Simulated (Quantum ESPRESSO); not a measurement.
# AlAs (F-43m): a volume series of phonon spectra

Aim: how the vibrations of AlAs shift with volume, and the expansion that follows.

Experimental results on record:
- heat capacity C_P per formula unit 45.8 J/mol/K and bulk modulus 77 GPa near room temperature (given in “High-Throughput Prediction of Finite-Temperature Properties using the Quasi-Harmonic Approximation”, 2016, arXiv:1603.06924)

Calculated with Quantum ESPRESSO 7.5; DFT LDA, scalar-relativistic, plane waves, GBRV ultrasoft pseudopotentials.

### 1. The starting structure

The structure is cubic, space group F-43m (No. 216). The conventional cell has a = 5.661 Å, b = 5.661 Å, c = 5.661 Å, α = 90.00°, β = 90.00°, γ = 90.00°. Nearest to Al lie 4 As at 2.45 Å. Nearest to As lie 4 Al at 2.45 Å. Farther neighbours are not listed.

### 2. A first coarse run

Before spending time, one coarse run tells the gap and the pressure of the starting cell.

probe.in reads:

```
&control
   calculation = 'scf'
   prefix = 'x'
   outdir = './tmp'
   pseudo_dir = './pseudo'
   tprnfor = .true.
   tstress = .true.
   verbosity = 'high'
/
&system
   ibrav = 0
   nat = 2
   ntyp = 2
   ecutwfc = 40.0
   ecutrho = 240.0
   occupations = 'smearing'
   smearing = 'gaussian'
   degauss = 0.01
/
&electrons
   conv_thr = 1.0d-07
   mixing_beta = 0.7
   electron_maxstep = 100
/
ATOMIC_SPECIES
 Al     26.9815  Al.upf
 As     74.9216  As.upf
CELL_PARAMETERS angstrom
     0.000000000    2.830400000    2.830400000
     2.830400000    0.000000000    2.830400000
     2.830400000    2.830400000    0.000000000
ATOMIC_POSITIONS crystal
 Al     0.000000000   0.000000000   0.000000000
 As     0.250000000   0.250000000   0.250000000
K_POINTS automatic
 6 6 6 0 0 0
```

On the command line:

```
OMP_NUM_THREADS=1 mpirun -n 4 pw.x -nk 4 -in probe.in > probe.out
```

Log:

```text
Program PWSCF v.7.5

     This program is part of the open-source Quantum ESPRESSO suite
     for quantum simulation of materials; please cite
         "P. Giannozzi et al., J. Phys.:Condens. Matter 21 395502 (2009);
         "P. Giannozzi et al., J. Phys.:Condens. Matter 29 465901 (2017);
         "P. Giannozzi et al., J. Chem. Phys. 152 154105 (2020);
     in publications or presentations arising from this work. More details at

     Message from routine setup:
     using ibrav=0 with symmetry is DISCOURAGED, use correct ibrav instead

     G-vector sticks info
     --------------------
     sticks:   dense  smooth     PW     G-vecs:    dense   smooth      PW
     Sum         955     637    199                19195    10417    1837

     Using Slab Decomposition

     bravais-lattice index     =            0
     lattice parameter (alat)  =       7.5642  a.u.
     unit-cell volume          =     306.0343 (a.u.)^3
     number of atoms/cell      =            2
     number of atomic types    =            2
     number of electrons       =         8.00
     number of Kohn-Sham states=            8
     kinetic-energy cutoff     =      40.0000  Ry
     charge density cutoff     =     240.0000  Ry
     scf convergence threshold =      1.0E-07
     mixing beta               =       0.7000
     number of iterations used =            8  plain     mixing
     Exchange-correlation= SLA  PZ   NOGX NOGC
                           (   1   1   0   0   0   0   0)

     celldm(1)=   7.564177  celldm(2)=   0.000000  celldm(3)=   0.000000
     celldm(4)=   0.000000  celldm(5)=   0.000000  celldm(6)=   0.000000

     crystal axes: (cart. coord. in units of alat)
               a(1) = (   0.000000   0.707107   0.707107 )
               a(2) = (   0.707107   0.000000   0.707107 )
               a(3) = (   0.707107   0.707107   0.000000 )

     reciprocal axes: (cart. coord. in units 2 pi/alat)
               b(1) = ( -0.707107  0.707107  0.707107 )
               b(2) = (  0.707107 -0.707107  0.707107 )
               b(3) = (  0.707107  0.707107 -0.707107 )

     PseudoPot. # 1 for Al read from file:
     ./pseudo/Al.upf
     Pseudo is Ultrasoft + core correction, Zval =  3.0
     Using radial grid of  893 points,  3 beta functions with:
                l(1) =   0
                l(2) =   1
                l(3) =   2
     Q(r) pseudized with  8 coefficients,  rinner =    0.900   0.900   0.900
                                                       0.900   0.900

     PseudoPot. # 2 for As read from file:
     ./pseudo/As.upf
     Pseudo is Ultrasoft + core correction, Zval =  5.0
     Using radial grid of  875 points,  6 beta functions with:
                l(1) =   0
                l(2) =   0
                l(3) =   1
                l(4) =   1
                l(5) =   2
                l(6) =   2
     Q(r) pseudized with  8 coefficients,  rinner =    1.300   1.300   1.300
                                                       1.300   1.300

     atomic species   valence    mass     pseudopotential
     Al                3.00    26.98150     Al( 1.00)
     As                5.00    74.92160     As( 1.00)

     24 Sym. Ops. (no inversion) found

                                    s                        frac. trans.

      isym =  1     identity

 cryst.   s( 1) = (     1          0          0      )
                  (     0          1          0      )
                  (     0          0          1      )

 cart.    s( 1) = (  1.0000000 -0.0000000  0.0000000 )
                  ( -0.0000000  1.0000000  0.0000000 )
                  ( -0.0000000  0.0000000  1.0000000 )

      isym =  2     180 deg rotation - cart. axis [0,0,1]

 cryst.   s( 2) = (     0          1         -1      )
                  (     1          0         -1      )
                  (     0          0         -1      )

 cart.    s( 2) = ( -1.0000000  0.0000000  0.0000000 )
                  (  0.0000000 -1.0000000  0.0000000 )
                  (  0.0000000 -0.0000000  1.0000000 )

      isym =  3     180 deg rotation - cart. axis [0,1,0]

 cryst.   s( 3) = (     0         -1          1      )
                  (     0         -1          0      )
                  (     1         -1          0      )

 cart.    s( 3) = ( -1.0000000 -0.0000000 -0.0000000 )
                  (  0.0000000  1.0000000 -0.0000000 )
                  (  0.0000000  0.0000000 -1.0000000 )

      isym =  4     180 deg rotation - cart. axis [1,0,0]

 cryst.   s( 4) = (    -1          0          0      )
                  (    -1          0          1      )
                  (    -1          1          0      )

 cart.    s( 4) = (  1.0000000  0.0000000 -0.0000000 )
                  ( -0.0000000 -1.0000000 -0.0000000 )
                  ( -0.0000000 -0.0000000 -1.0000000 )

      isym =  5     120 deg rotation - cart. axis [-1,-1,-1]

 cryst.   s( 5) = (     0          0          1      )
[...]
cart.    s( 5) = (  0.0000000  1.0000000 -0.0000000 )
[...]
isym =  6     120 deg rotation - cart. axis [-1,1,1]

 cryst.   s( 6) = (     1         -1          0      )
[...]
cart.    s( 6) = ( -0.0000000 -1.0000000 -0.0000000 )
[...]
isym =  7     120 deg rotation - cart. axis [1,1,-1]

 cryst.   s( 7) = (    -1          1          0      )
[...]
cart.    s( 7) = ( -0.0000000  1.0000000  0.0000000 )
[...]
isym =  8     120 deg rotation - cart. axis [1,-1,1]

 cryst.   s( 8) = (     0          0         -1      )
[...]
cart.    s( 8) = (  0.0000000 -1.0000000  0.0000000 )
[...]
isym =  9     120 deg rotation - cart. axis [1,1,1]

 cryst.   s( 9) = (     0          1          0      )
[...]
cart.    s( 9) = ( -0.0000000  0.0000000  1.0000000 )
[...]
isym = 10     120 deg rotation - cart. axis [-1,1,-1]

 cryst.   s(10) = (    -1          0          1      )
[...]
cart.    s(10) = (  0.0000000 -0.0000000  1.0000000 )
[...]
isym = 11     120 deg rotation - cart. axis [1,-1,-1]

 cryst.   s(11) = (     1          0         -1      )
[...]
cart.    s(11) = (  0.0000000  0.0000000 -1.0000000 )
[...]
isym = 12     120 deg rotation - cart. axis [-1,-1,1]

 cryst.   s(12) = (     0         -1          0      )
[...]
cart.    s(12) = ( -0.0000000 -0.0000000 -1.0000000 )
[...]
occupation numbers
     1.0000   1.0000   1.0000   1.0000   0.0000   0.0000   0.0000   0.0000

          k = 0.1179 0.1179-0.1179 (  1315 PWs)   bands (ev):

    -7.0368   2.4884   4.3669   4.3669   7.2926   9.3002   9.3002   9.7104

     occupation numbers
     1.0000   1.0000   1.0000   1.0000   0.0000   0.0000   0.0000   0.0000

          k = 0.2357 0.2357-0.2357 (  1308 PWs)   bands (ev):

    -6.3598   0.0883   3.9626   3.9626   6.8450   9.4431   9.4431  11.9846

     occupation numbers
     1.0000   1.0000   1.0000   1.0000   0.0000   0.0000   0.0000   0.0000

          k =-0.3536-0.3536 0.3536 (  1308 PWs)   bands (ev):

    -5.8887  -0.9903   3.8000   3.8000   6.6174   9.2626   9.2626  12.2362

     occupation numbers
     1.0000   1.0000   1.0000   1.0000   0.0000   0.0000   0.0000   0.0000

          k = 0.2357 0.0000-0.0000 (  1311 PWs)   bands (ev):

    -6.9464   2.5732   3.8398   3.8398   7.8270   8.4081  10.1941  10.1942

     occupation numbers
     1.0000   1.0000   1.0000   1.0000   0.0000   0.0000   0.0000   0.0000

          k = 0.3536 0.1179-0.1179 (  1315 PWs)   bands (ev):

    -6.3942   0.7368   3.1781   3.3905   7.6164   9.0277  10.1124  10.7955

     occupation numbers
     1.0000   1.0000   1.0000   1.0000   0.0000   0.0000   0.0000   0.0000

          k =-0.2357-0.4714 0.4714 (  1310 PWs)   bands (ev):

    -5.7825  -0.6808   2.4859   3.3564   7.4881   9.3160  10.3643  11.6673

     occupation numbers
     1.0000   1.0000   1.0000   1.0000   0.0000   0.0000   0.0000   0.0000

          k =-0.1179-0.3536 0.3536 (  1315 PWs)   bands (ev):

    -5.9498  -0.3309   2.2789   3.7426   7.7987   9.4061  10.0261  11.9624

     occupation numbers
     1.0000   1.0000   1.0000   1.0000   0.0000   0.0000   0.0000   0.0000

          k = 0.0000-0.2357 0.2357 (  1313 PWs)   bands (ev):

[...]
occupation numbers
[...]
k = 0.4714 0.0000-0.0000 (  1299 PWs)   bands (ev):

[...]
occupation numbers
[...]
k =-0.1179-0.5893 0.5893 (  1300 PWs)   bands (ev):

[...]
occupation numbers
[...]
k =-0.0000-0.4714 0.4714 (  1316 PWs)   bands (ev):

[...]
occupation numbers
[...]
k =-0.7071 0.0000 0.0000 (  1298 PWs)   bands (ev):

    -5.3433  -0.8409   2.4388   2.4388   5.9613   6.8122  14.8265  14.8266

     occupation numbers
     1.0000   1.0000   1.0000   1.0000   0.0000   0.0000   0.0000   0.0000

          k =-0.2357-0.4714 0.7071 (  1300 PWs)   bands (ev):

    -5.8364  -0.0553   1.8764   2.9629   8.2199   9.0719   9.6985  12.4789

     occupation numbers
     1.0000   1.0000   1.0000   1.0000   0.0000   0.0000   0.0000   0.0000

          k =-0.1179-0.3536 0.5893 (  1302 PWs)   bands (ev):

    -5.4781  -0.5361   1.4189   2.5787   8.4881   9.1145  11.2426  11.9611

     occupation numbers
     1.0000   1.0000   1.0000   1.0000   0.0000   0.0000   0.0000   0.0000

          k =-0.7071 0.2357 0.0000 (  1300 PWs)   bands (ev):

    -5.3189  -0.6028   1.6628   1.9063   7.7193   8.6475  11.6666  12.3609

     occupation numbers
     1.0000   1.0000   1.0000   1.0000   0.0000   0.0000   0.0000   0.0000

     the Fermi energy is     5.3143 ev

!    total energy              =     -46.51731152 Ry
     estimated scf accuracy    <       0.00000001 Ry
     smearing contrib. (-TS)   =      -0.00000000 Ry
     internal energy E=F+TS    =     -46.51731152 Ry

     The total energy is F=E-TS. E is the sum of the following terms:
     one-electron contribution =       4.03387079 Ry
     hartree contribution      =       1.64357748 Ry
     xc contribution           =     -35.37347285 Ry
     ewald contribution        =     -16.82128693 Ry

     convergence has been achieved in   6 iterations

     Forces acting on atoms (cartesian axes, Ry/au):

     atom    1 type  1   force =     0.00000000    0.00000000   -0.00000000
     atom    2 type  2   force =    -0.00000000    0.00000000    0.00000000
     The non-local contrib.  to forces
     atom    1 type  1   force =     0.00000000   -0.00000000   -0.00000000
     atom    2 type  2   force =     0.00000000    0.00000000   -0.00000000
     The ionic contribution  to forces
     atom    1 type  1   force =     0.00000000    0.00000000    0.00000000
     atom    2 type  2   force =     0.00000000   -0.00000000    0.00000000
     The local contribution  to forces
     atom    1 type  1   force =    -0.00000000    0.00000000    0.00000000
     atom    2 type  2   force =    -0.00000000   -0.00000000   -0.00000000
     The core correction contribution to forces
     atom    1 type  1   force =    -0.00000000   -0.00000000    0.00000000
     atom    2 type  2   force =    -0.00000000   -0.00000000   -0.00000000
     The Hubbard contrib.    to forces
     atom    1 type  1   force =     0.00000000    0.00000000    0.00000000
     atom    2 type  2   force =     0.00000000    0.00000000    0.00000000
     The SCF correction term to forces
     atom    1 type  1   force =    -0.00000000    0.00000000    0.00000000
     atom    2 type  2   force =    -0.00000000    0.00000000   -0.00000000

     Total force =     0.000000     Total SCF correction =     0.000000

     Computing stress (Cartesian axis) and pressure

          total   stress  (Ry/bohr**3)                   (kbar)     P=       -9.53
  -0.00006479   0.00000000   0.00000000           -9.53        0.00        0.00
  -0.00000000  -0.00006479  -0.00000000           -0.00       -9.53       -0.00
   0.00000000  -0.00000000  -0.00006479            0.00       -0.00       -9.53

     kinetic stress (kbar)   1980.92      0.00      0.00
                                0.00   1980.92     -0.00
                                0.00      0.00   1980.92

     local   stress (kbar)   3956.41      0.00      0.00
                                0.00   3956.41      0.00
                                0.00      0.00   3956.41

     nonloc. stress (kbar)  -2342.01      0.00      0.00
                                0.00  -2342.01     -0.00
                                0.00     -0.00  -2342.01

     hartree stress (kbar)    263.35      0.00      0.00
                                0.00    263.35     -0.00
                                0.00     -0.00    263.35

     exc-cor stress (kbar)  13463.13      0.00      0.00
                                0.00  13463.13      0.00
                                0.00      0.00  13463.13

     corecor stress (kbar) -14636.10     -0.00      0.00
                               -0.00 -14636.10      0.00
                                0.00      0.00 -14636.10

     ewald   stress (kbar)  -2695.23      0.00      0.00
                                0.00  -2695.23      0.00
                                0.00      0.00  -2695.23

     hubbard stress (kbar)      0.00      0.00      0.00
                                0.00      0.00      0.00
                                0.00      0.00      0.00

     DFT-D   stress (kbar)      0.00      0.00      0.00
[...]
XDM     stress (kbar)      0.00      0.00      0.00
[...]
dft-nl  stress (kbar)      0.00      0.00      0.00
                                0.00      0.00      0.00
                                0.00      0.00      0.00

     TS-vdW  stress (kbar)      0.00      0.00      0.00
                                0.00      0.00      0.00
                                0.00      0.00      0.00

     MDB     stress (kbar)      0.00      0.00      0.00
                                0.00      0.00      0.00
                                0.00      0.00      0.00

     3D-RISM stress (kbar)      0.00      0.00      0.00
                                0.00      0.00      0.00
                                0.00      0.00      0.00

     Writing all to output data dir ./tmp/x.save/ :
     XML data file, charge density, pseudopotentials, collected wavefunctions

   JOB DONE.
```

Elapsed: 1.6 s, on 4 MPI ranks of Arm Neoverse V2, shared host; 6 s of CPU time.

Numbers from this step:

```yaml
volume_per_atom: 22.67 Å³
pressure: -0.953 GPa
gap_on_the_k_mesh: 1.327 eV
```

The start is under -0.95 GPa at this level and looks like an insulator or semiconductor on this mesh.

(Continued in part 2 of 8.)

[Logs are printed without paths, hosts, clocks, repeated set-up lines and the standing remarks that a program may print on its own settings, such as how far it seeks lower states.]

[Hosts, paths, dates, database ids (printed as entryN), source tags and the programs' standing remarks are cut or masked in the printed files.]

[A step with changed settings may run another functional than the one named; its input shows which.]

[Of the runs on displaced cells, only some may be shown.]
